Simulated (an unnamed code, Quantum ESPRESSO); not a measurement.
## CeO2: band edges in two programs

How far can the band-edge numbers of CeO2 be trusted? Compute them twice, with different programs.

Calculated with Quantum ESPRESSO 7.5 and the unnamed code; DFT PBE, scalar-relativistic, plane waves, SSSP efficiency pseudopotentials, in the first sound run; inputs show where later runs differ.

**What experiment says.**

For CeO2, fluorite (bulk CeO2, literature), “Strengths of covalent bonds in LnO2 determined from O K-edge XANES spectra using a Hubbard model” (2023, pmc:10646950) quotes earlier work: band gap (O 2p to Ce 4f charge-transfer optical gap, earlier measurement) 3.23 ± 0.05 eV [Literature optical onset of the O 2p to Ce 4f charge-transfer band].

## Step 1: Starting point

Symmetry: Fm-3m, No. 225, cubic system. Conventional cell: a = 5.469 Å, b = 5.469 Å, c = 5.469 Å, α = 90.00°, β = 90.00°, γ = 90.00°. Nearest to Ce lie 8 O at 2.37 Å. O has 4 Ce at 2.37 Å nearest. Farther neighbours and most contacts between anions are not listed.

## Step 2: Ground state, Quantum ESPRESSO

The self-consistent density of the unstrained cell, on which its band runs build.

Contents of scf.in:

```
&CONTROL
  calculation = 'scf'
  prefix      = 'x'
  outdir      = './tmp'
  pseudo_dir  = './pseudo'
  tprnfor     = .true.
  tstress     = .true.
/
&SYSTEM
  ibrav       = 0
  nat         = 3
  ntyp        = 2
  ecutwfc     = 60.0
  ecutrho     = 480.0
  occupations = 'fixed'
  nbnd        = 14
/
&ELECTRONS
  conv_thr         = 1.0d-12
  mixing_beta      = 0.7
  electron_maxstep = 100
/
ATOMIC_SPECIES
 Ce    140.1160  Ce.upf
 O      15.9990  O.upf
CELL_PARAMETERS angstrom
     0.000000000    2.734459439    2.734459439
     2.734459439    0.000000000    2.734459439
     2.734459439    2.734459439    0.000000000
ATOMIC_POSITIONS crystal
 Ce     0.000000000   0.000000000   0.000000000
 O      0.250000000   0.250000000   0.250000000
 O      0.750000000   0.750000000   0.750000000
K_POINTS automatic
 8 8 8 0 0 0
```

Run with:

```sh
$ OMP_NUM_THREADS=1 mpirun -n 4 pw.x -nk 4 -in scf.in > scf.out
```

The log of the run:

```text
Program PWSCF v.7.5

     This program is part of the open-source Quantum ESPRESSO suite
     for quantum simulation of materials; please cite
         "P. Giannozzi et al., J. Phys.:Condens. Matter 21 395502 (2009);
         "P. Giannozzi et al., J. Phys.:Condens. Matter 29 465901 (2017);
         "P. Giannozzi et al., J. Chem. Phys. 152 154105 (2020);
     in publications or presentations arising from this work. More details at

     file Ce.upf: wavefunction(s)  6S 0P 5D 0D 4F 0F renormalized
     file O.upf: wavefunction(s)  2P renormalized
     Message from routine setup:
     using ibrav=0 with symmetry is DISCOURAGED, use correct ibrav instead

     G-vector sticks info
     --------------------
     sticks:   dense  smooth     PW     G-vecs:    dense   smooth      PW
     Sum        1765     877    265                48869    17261    2891

     Using Slab Decomposition

     bravais-lattice index     =            0
     lattice parameter (alat)  =       7.3078  a.u.
     unit-cell volume          =     275.9568 (a.u.)^3
     number of atoms/cell      =            3
     number of atomic types    =            2
     number of electrons       =        24.00
     number of Kohn-Sham states=           14
     kinetic-energy cutoff     =      60.0000  Ry
     charge density cutoff     =     480.0000  Ry
     scf convergence threshold =      1.0E-12
     mixing beta               =       0.7000
     number of iterations used =            8  plain     mixing
     Exchange-correlation= SLA  PW   PBX  PBC
                           (   1   4   3   4   0   0   0)

     celldm(1)=   7.307778  celldm(2)=   0.000000  celldm(3)=   0.000000
     celldm(4)=   0.000000  celldm(5)=   0.000000  celldm(6)=   0.000000

     crystal axes: (cart. coord. in units of alat)
               a(1) = (   0.000000   0.707107   0.707107 )
               a(2) = (   0.707107   0.000000   0.707107 )
               a(3) = (   0.707107   0.707107   0.000000 )

     reciprocal axes: (cart. coord. in units 2 pi/alat)
               b(1) = ( -0.707107  0.707107  0.707107 )
               b(2) = (  0.707107 -0.707107  0.707107 )
               b(3) = (  0.707107  0.707107 -0.707107 )

     PseudoPot. # 1 for Ce read from file:
     ./pseudo/Ce.upf
     Pseudo is Projector augmented-wave + core cor, Zval = 12.0
     Shape of augmentation charge: BESSEL
     Using radial grid of 1102 points,  8 beta functions with:
                l(1) =   0
                l(2) =   0
                l(3) =   1
                l(4) =   1
                l(5) =   2
                l(6) =   2
                l(7) =   3
                l(8) =   3
     Q(r) pseudized with 0 coefficients

     PseudoPot. # 2 for O  read from file:
     ./pseudo/O.upf
     Pseudo is Projector augmented-wave + core cor, Zval =  6.0
     Shape of augmentation charge: BESSEL
     Using radial grid of 1095 points,  4 beta functions with:
                l(1) =   0
                l(2) =   0
                l(3) =   1
                l(4) =   1
     Q(r) pseudized with 0 coefficients

     atomic species   valence    mass     pseudopotential
     Ce               12.00   140.11600     Ce( 1.00)
     O                 6.00    15.99900     O ( 1.00)

     48 Sym. Ops., with inversion, found

   Cartesian axes

     site n.     atom                  positions (alat units)
         1        Ce     tau(   1) = (   0.0000000   0.0000000   0.0000000  )
         2        O      tau(   2) = (   0.3535534   0.3535534   0.3535534  )
         3        O      tau(   3) = (   1.0606602   1.0606602   1.0606602  )

     number of k points=    29
                       cart. coord. in units 2pi/alat
        k(    1) = (   0.0000000   0.0000000   0.0000000), wk =   0.0039062
        k(    2) = (   0.0883883   0.0883883  -0.0883883), wk =   0.0312500
        k(    3) = (   0.1767767   0.1767767  -0.1767767), wk =   0.0312500
        k(    4) = (   0.2651650   0.2651650  -0.2651650), wk =   0.0312500
        k(    5) = (  -0.3535534  -0.3535534   0.3535534), wk =   0.0156250
        k(    6) = (   0.1767767   0.0000000   0.0000000), wk =   0.0234375
        k(    7) = (   0.2651650   0.0883883  -0.0883883), wk =   0.0937500
        k(    8) = (   0.3535534   0.1767767  -0.1767767), wk =   0.0937500
        k(    9) = (  -0.2651650  -0.4419417   0.4419417), wk =   0.0937500
        k(   10) = (  -0.1767767  -0.3535534   0.3535534), wk =   0.0937500
        k(   11) = (  -0.0883883  -0.2651650   0.2651650), wk =   0.0937500
        k(   12) = (   0.0000000  -0.1767767   0.1767767), wk =   0.0468750
        k(   13) = (   0.3535534   0.0000000   0.0000000), wk =   0.0234375
        k(   14) = (   0.4419417   0.0883883  -0.0883883), wk =   0.0937500
        k(   15) = (  -0.1767767  -0.5303301   0.5303301), wk =   0.0937500
        k(   16) = (  -0.0883883  -0.4419417   0.4419417), wk =   0.0937500
[...]
k(   22) = (   0.3535534   0.1767767   0.0000000), wk =   0.0937500
        k(   23) = (  -0.2651650  -0.4419417   0.6187184), wk =   0.1875000
        k(   24) = (  -0.1767767  -0.3535534   0.5303301), wk =   0.0937500
        k(   25) = (  -0.1767767  -0.5303301   0.7071068), wk =   0.0937500
        k(   26) = (  -0.0883883  -0.4419417   0.6187184), wk =   0.1875000
        k(   27) = (   0.0000000  -0.3535534   0.5303301), wk =   0.0937500
        k(   28) = (  -0.7071068   0.1767767  -0.0000000), wk =   0.0468750
        k(   29) = (  -0.7071068   0.3535534   0.0000000), wk =   0.0234375

     Dense  grid:    48869 G-vectors     FFT dimensions: (  54,  54,  54)

     Smooth grid:    17261 G-vectors     FFT dimensions: (  40,  40,  40)

     Initial potential from superposition of free atoms

     starting charge      23.9930, renormalised to      24.0000
     Starting wfcs are   40 randomized atomic wfcs
     Checking if some PAW data can be deallocated...

     per-process dynamical memory:    52.3 Mb

     Self-consistent Calculation

     iteration #  1     ecut=    60.00 Ry     beta= 0.70
     Davidson diagonalization with overlap
     ethr =  1.00E-02,  avg # of iterations =  1.0

     total energy              =    -564.92183876 Ry
     estimated scf accuracy    <       1.54471851 Ry

     iteration #  2     ecut=    60.00 Ry     beta= 0.70
     Davidson diagonalization with overlap
     ethr =  6.44E-03,  avg # of iterations =  7.3

     total energy              =    -558.84111657 Ry
     estimated scf accuracy    <      85.73198188 Ry

     iteration #  3     ecut=    60.00 Ry     beta= 0.70
     Davidson diagonalization with overlap
     ethr =  6.44E-03,  avg # of iterations =  9.3

[...]
total energy              =    -565.84056998 Ry
     estimated scf accuracy    <          6.5E-10 Ry

     iteration # 55     ecut=    60.00 Ry     beta= 0.70
     Davidson diagonalization with overlap
     ethr =  1.64E-13,  avg # of iterations =  1.0

     total energy              =    -565.84056998 Ry
     estimated scf accuracy    <          5.7E-10 Ry

     iteration # 56     ecut=    60.00 Ry     beta= 0.70
     Davidson diagonalization with overlap
     ethr =  1.64E-13,  avg # of iterations =  2.0

     total energy              =    -565.84056998 Ry
     estimated scf accuracy    <          4.4E-10 Ry

     iteration # 57     ecut=    60.00 Ry     beta= 0.70
     Davidson diagonalization with overlap
     ethr =  1.64E-13,  avg # of iterations =  4.1

     total energy              =    -565.84056998 Ry
     estimated scf accuracy    <          2.2E-10 Ry

     iteration # 58     ecut=    60.00 Ry     beta= 0.70
     Davidson diagonalization with overlap
     ethr =  1.64E-13,  avg # of iterations =  3.1

     total energy              =    -565.84056998 Ry
     estimated scf accuracy    <          1.1E-10 Ry

     iteration # 59     ecut=    60.00 Ry     beta= 0.70
     Davidson diagonalization with overlap
     ethr =  1.64E-13,  avg # of iterations =  4.7

     total energy              =    -565.84056998 Ry
     estimated scf accuracy    <          2.3E-12 Ry

     iteration # 60     ecut=    60.00 Ry     beta= 0.70
     Davidson diagonalization with overlap
     ethr =  1.00E-13,  avg # of iterations =  1.0

     End of self-consistent calculation

          k = 0.0000 0.0000 0.0000 (  2109 PWs)   bands (ev):

   -22.0292  -5.8002  -4.8433  -4.2041  -4.2041  -4.2041   6.7688   6.7688
     6.7688   9.9002   9.9002   9.9002  12.6161  12.6161

          k = 0.0884 0.0884-0.0884 (  2139 PWs)   bands (ev):

   -22.0034  -6.3053  -4.9622  -4.2371  -4.2371  -3.6678   6.9068   6.9068
     7.1402   9.7605   9.8442   9.8442  12.6030  12.6031

          k = 0.1768 0.1768-0.1768 (  2160 PWs)   bands (ev):

   -21.9400  -7.0588  -5.2568  -4.3149  -4.3149  -2.7942   7.2293   7.2293
     8.0165   9.5043   9.7357   9.7357  12.5567  12.5567

          k = 0.2652 0.2652-0.2652 (  2162 PWs)   bands (ev):

   -21.8751  -7.6082  -5.5218  -4.3900  -4.3900  -2.1087   7.5194   7.5194
     8.8475   9.3612   9.6867   9.6867  12.4996  12.5036

          k =-0.3536-0.3536 0.3536 (  2138 PWs)   bands (ev):

   -21.8478  -7.8072  -5.6235  -4.4204  -4.4204  -1.8493   7.6230   7.6230
     9.2200   9.2821   9.6923   9.6923  12.3163  12.4841

          k = 0.1768 0.0000 0.0000 (  2149 PWs)   bands (ev):

   -21.9947  -6.4308  -4.9602  -4.2886  -4.2886  -3.4930   7.0057   7.0057
     7.1815   9.3338  10.0103  10.0103  12.5693  12.6259

          k = 0.2652 0.0884-0.0884 (  2158 PWs)   bands (ev):

   -21.9438  -6.9861  -5.3447  -4.3784  -4.1340  -2.8890   7.2958   7.3153
     7.8777   8.8666  10.0241  10.0357  12.5198  12.6075

          k = 0.3536 0.1768-0.1768 (  2150 PWs)   bands (ev):

   -21.8792  -7.4780  -5.8497  -4.4524  -3.9285  -2.3159   7.6246   7.6422
     8.6017   8.8071   9.9317   9.9843  12.4759  12.5123

          k =-0.2652-0.4419 0.4419 (  2166 PWs)   bands (ev):

   -21.8391  -7.7202  -6.1509  -4.4700  -3.8365  -2.0038   7.7752   7.8236
     8.7129   9.2739   9.7229  10.0337  12.3493  12.4734

          k =-0.1768-0.3536 0.3536 (  2155 PWs)   bands (ev):

   -21.8482  -7.6462  -6.1585  -4.4220  -3.8078  -2.1133   7.7382   7.7870
     8.8351   9.1555   9.4797  10.1739  12.3841  12.5103

          k =-0.0884-0.2652 0.2652 (  2159 PWs)   bands (ev):

   -21.9008  -7.2866  -5.8610  -4.3344  -3.8458  -2.6042   7.4888   7.5247
     8.4628   9.0586   9.4206  10.2256  12.4825  12.5612

          k = 0.0000-0.1768 0.1768 (  2153 PWs)   bands (ev):

   -21.9649  -6.7599  -5.3383  -4.2568  -4.0458  -3.2209   7.1029   7.1884
     7.6279   9.3977   9.5985  10.1205  12.5520  12.5940

          k = 0.3536 0.0000 0.0000 (  2181 PWs)   bands (ev):

   -21.9102  -7.3028  -5.2240  -4.4841  -4.4841  -2.4071   7.6524   7.6524
     8.1280   8.2336  10.2044  10.2044  12.4703  12.6286

          k = 0.4419 0.0884-0.0884 (  2155 PWs)   bands (ev):

   -21.8580  -7.6231  -5.8071  -4.5688  -4.1080  -2.0249   7.6419   8.0507
     8.1388   8.9303  10.1322  10.1933  12.4318  12.5463

          k =-0.1768-0.5303 0.5303 (  2166 PWs)   bands (ev):

   -21.8178  -7.6956  -6.5100  -4.5861  -3.5190  -1.9845   7.6067   8.3385
     8.4626   9.4564   9.7851  10.1805  12.4128  12.4450

          k =-0.0884-0.4419 0.4419 (  2172 PWs)   bands (ev):

   -21.8138  -7.4915  -6.9349  -4.5272  -3.0593  -2.3025   7.8748   8.3930
     8.4271   9.3267   9.4925  10.3648  12.3703  12.4975

          k = 0.0000-0.3536 0.3536 (  2151 PWs)   bands (ev):

[...]
k = 0.5303-0.0000 0.0000 (  2156 PWs)   bands (ev):

[...]
k =-0.0884-0.6187 0.6187 (  2169 PWs)   bands (ev):

[...]
k = 0.0000-0.5303 0.5303 (  2171 PWs)   bands (ev):

[...]
k =-0.7071 0.0000 0.0000 (  2200 PWs)   bands (ev):

[...]
k = 0.3536 0.1768 0.0000 (  2168 PWs)   bands (ev):

   -21.8921  -7.3358  -5.8874  -4.4297  -3.8235  -2.5060   7.6709   7.6739
[...]
k =-0.2652-0.4419 0.6187 (  2169 PWs)   bands (ev):

   -21.8396  -7.5454  -6.4836  -4.5155  -3.3821  -2.2813   7.8928   8.0618
[...]
k =-0.1768-0.3536 0.5303 (  2174 PWs)   bands (ev):

   -21.8175  -7.5976  -6.7305  -4.5537  -3.2102  -2.2023   8.0078   8.0934
[...]
k =-0.1768-0.5303 0.7071 (  2170 PWs)   bands (ev):

   -21.8180  -7.7701  -6.2853  -4.6576  -3.7495  -1.8335   7.3726   8.4323
     8.5703   9.4295   9.8398  10.2212  12.4077  12.5102

          k =-0.0884-0.4419 0.6187 (  2179 PWs)   bands (ev):

   -21.7959  -7.6301  -6.9049  -4.6909  -3.1084  -2.0557   7.5173   8.4347
     8.9450   9.5049   9.7094  10.1213  12.3880  12.4739

          k = 0.0000-0.3536 0.5303 (  2186 PWs)   bands (ev):

   -21.8049  -7.3665  -7.1649  -4.6256  -2.6346  -2.5673   7.9142   8.1571
     8.7289   9.3582   9.5787  10.3113  12.3829  12.5070

          k =-0.7071 0.1768-0.0000 (  2170 PWs)   bands (ev):

   -21.7869  -7.9265  -6.4280  -4.7542  -3.7395  -1.5611   7.0128   8.8957
     9.3076   9.6210   9.7530   9.8791  12.4130  12.4462

          k =-0.7071 0.3536 0.0000 (  2180 PWs)   bands (ev):

   -21.7868  -7.3417  -7.3417  -4.7659  -2.4910  -2.4910   7.6268   8.2370
     9.4323   9.4323   9.7911   9.8484  12.3823  12.4884

     highest occupied, lowest unoccupied level (ev):    10.4602   12.3163

!    total energy              =    -565.84056998 Ry
     total all-electron energy =      -783.534355 Ry
     estimated scf accuracy    <          6.8E-13 Ry

     The total energy is the sum of the following terms:
     one-electron contribution =     -12.42911683 Ry
     hartree contribution      =      24.86931312 Ry
     xc contribution           =     -28.73618739 Ry
     ewald contribution        =    -125.76476631 Ry
     one-center paw contrib.   =    -423.77981257 Ry

     convergence has been achieved in  60 iterations

     Forces acting on atoms (cartesian axes, Ry/au):

     atom    1 type  1   force =     0.00000000   -0.00000000   -0.00000000
     atom    2 type  2   force =    -0.00000000   -0.00000000    0.00000000
     atom    3 type  2   force =     0.00000000    0.00000000   -0.00000000

     Total force =     0.000000     Total SCF correction =     0.000000

     Computing stress (Cartesian axis) and pressure

          total   stress  (Ry/bohr**3)                   (kbar)     P=       -0.26
  -0.00000178  -0.00000000  -0.00000000           -0.26       -0.00       -0.00
  -0.00000000  -0.00000178  -0.00000000           -0.00       -0.26       -0.00
  -0.00000000  -0.00000000  -0.00000178           -0.00       -0.00       -0.26

     Writing all to output data dir ./tmp/x.save/ :
     XML data file, charge density, pseudopotentials, collected wavefunctions

   JOB DONE.
```

It took 62 s on 4 MPI ranks of Intel Xeon Platinum 8488C (Sapphire Rapids), shared host; peak memory 0.19 GiB; 4.1 min of CPU time.

Numbers from this step:

- free energy: -7698.6532 eV
- energy per atom: -2566.2177 eV
- volume per atom: 13.63 Å³
- pressure: -0.02600 GPa
- gap on the ground-state mesh: 1.856 eV

At this level the gap is 1.86 eV on the k-mesh of the self-consistent run, which can miss the band edges.

(Continued in part 2 of 4.)

[Launcher and loader lines and one remark on files are left out of these logs.]

[Logs are printed without paths, hosts, clocks, repeated set-up lines and the standing remarks that a program may print on its own settings, such as how far it seeks lower states.]

[Hosts, paths, dates, database ids (printed as entryN), source tags and the programs' standing remarks are cut or masked in the printed files.]
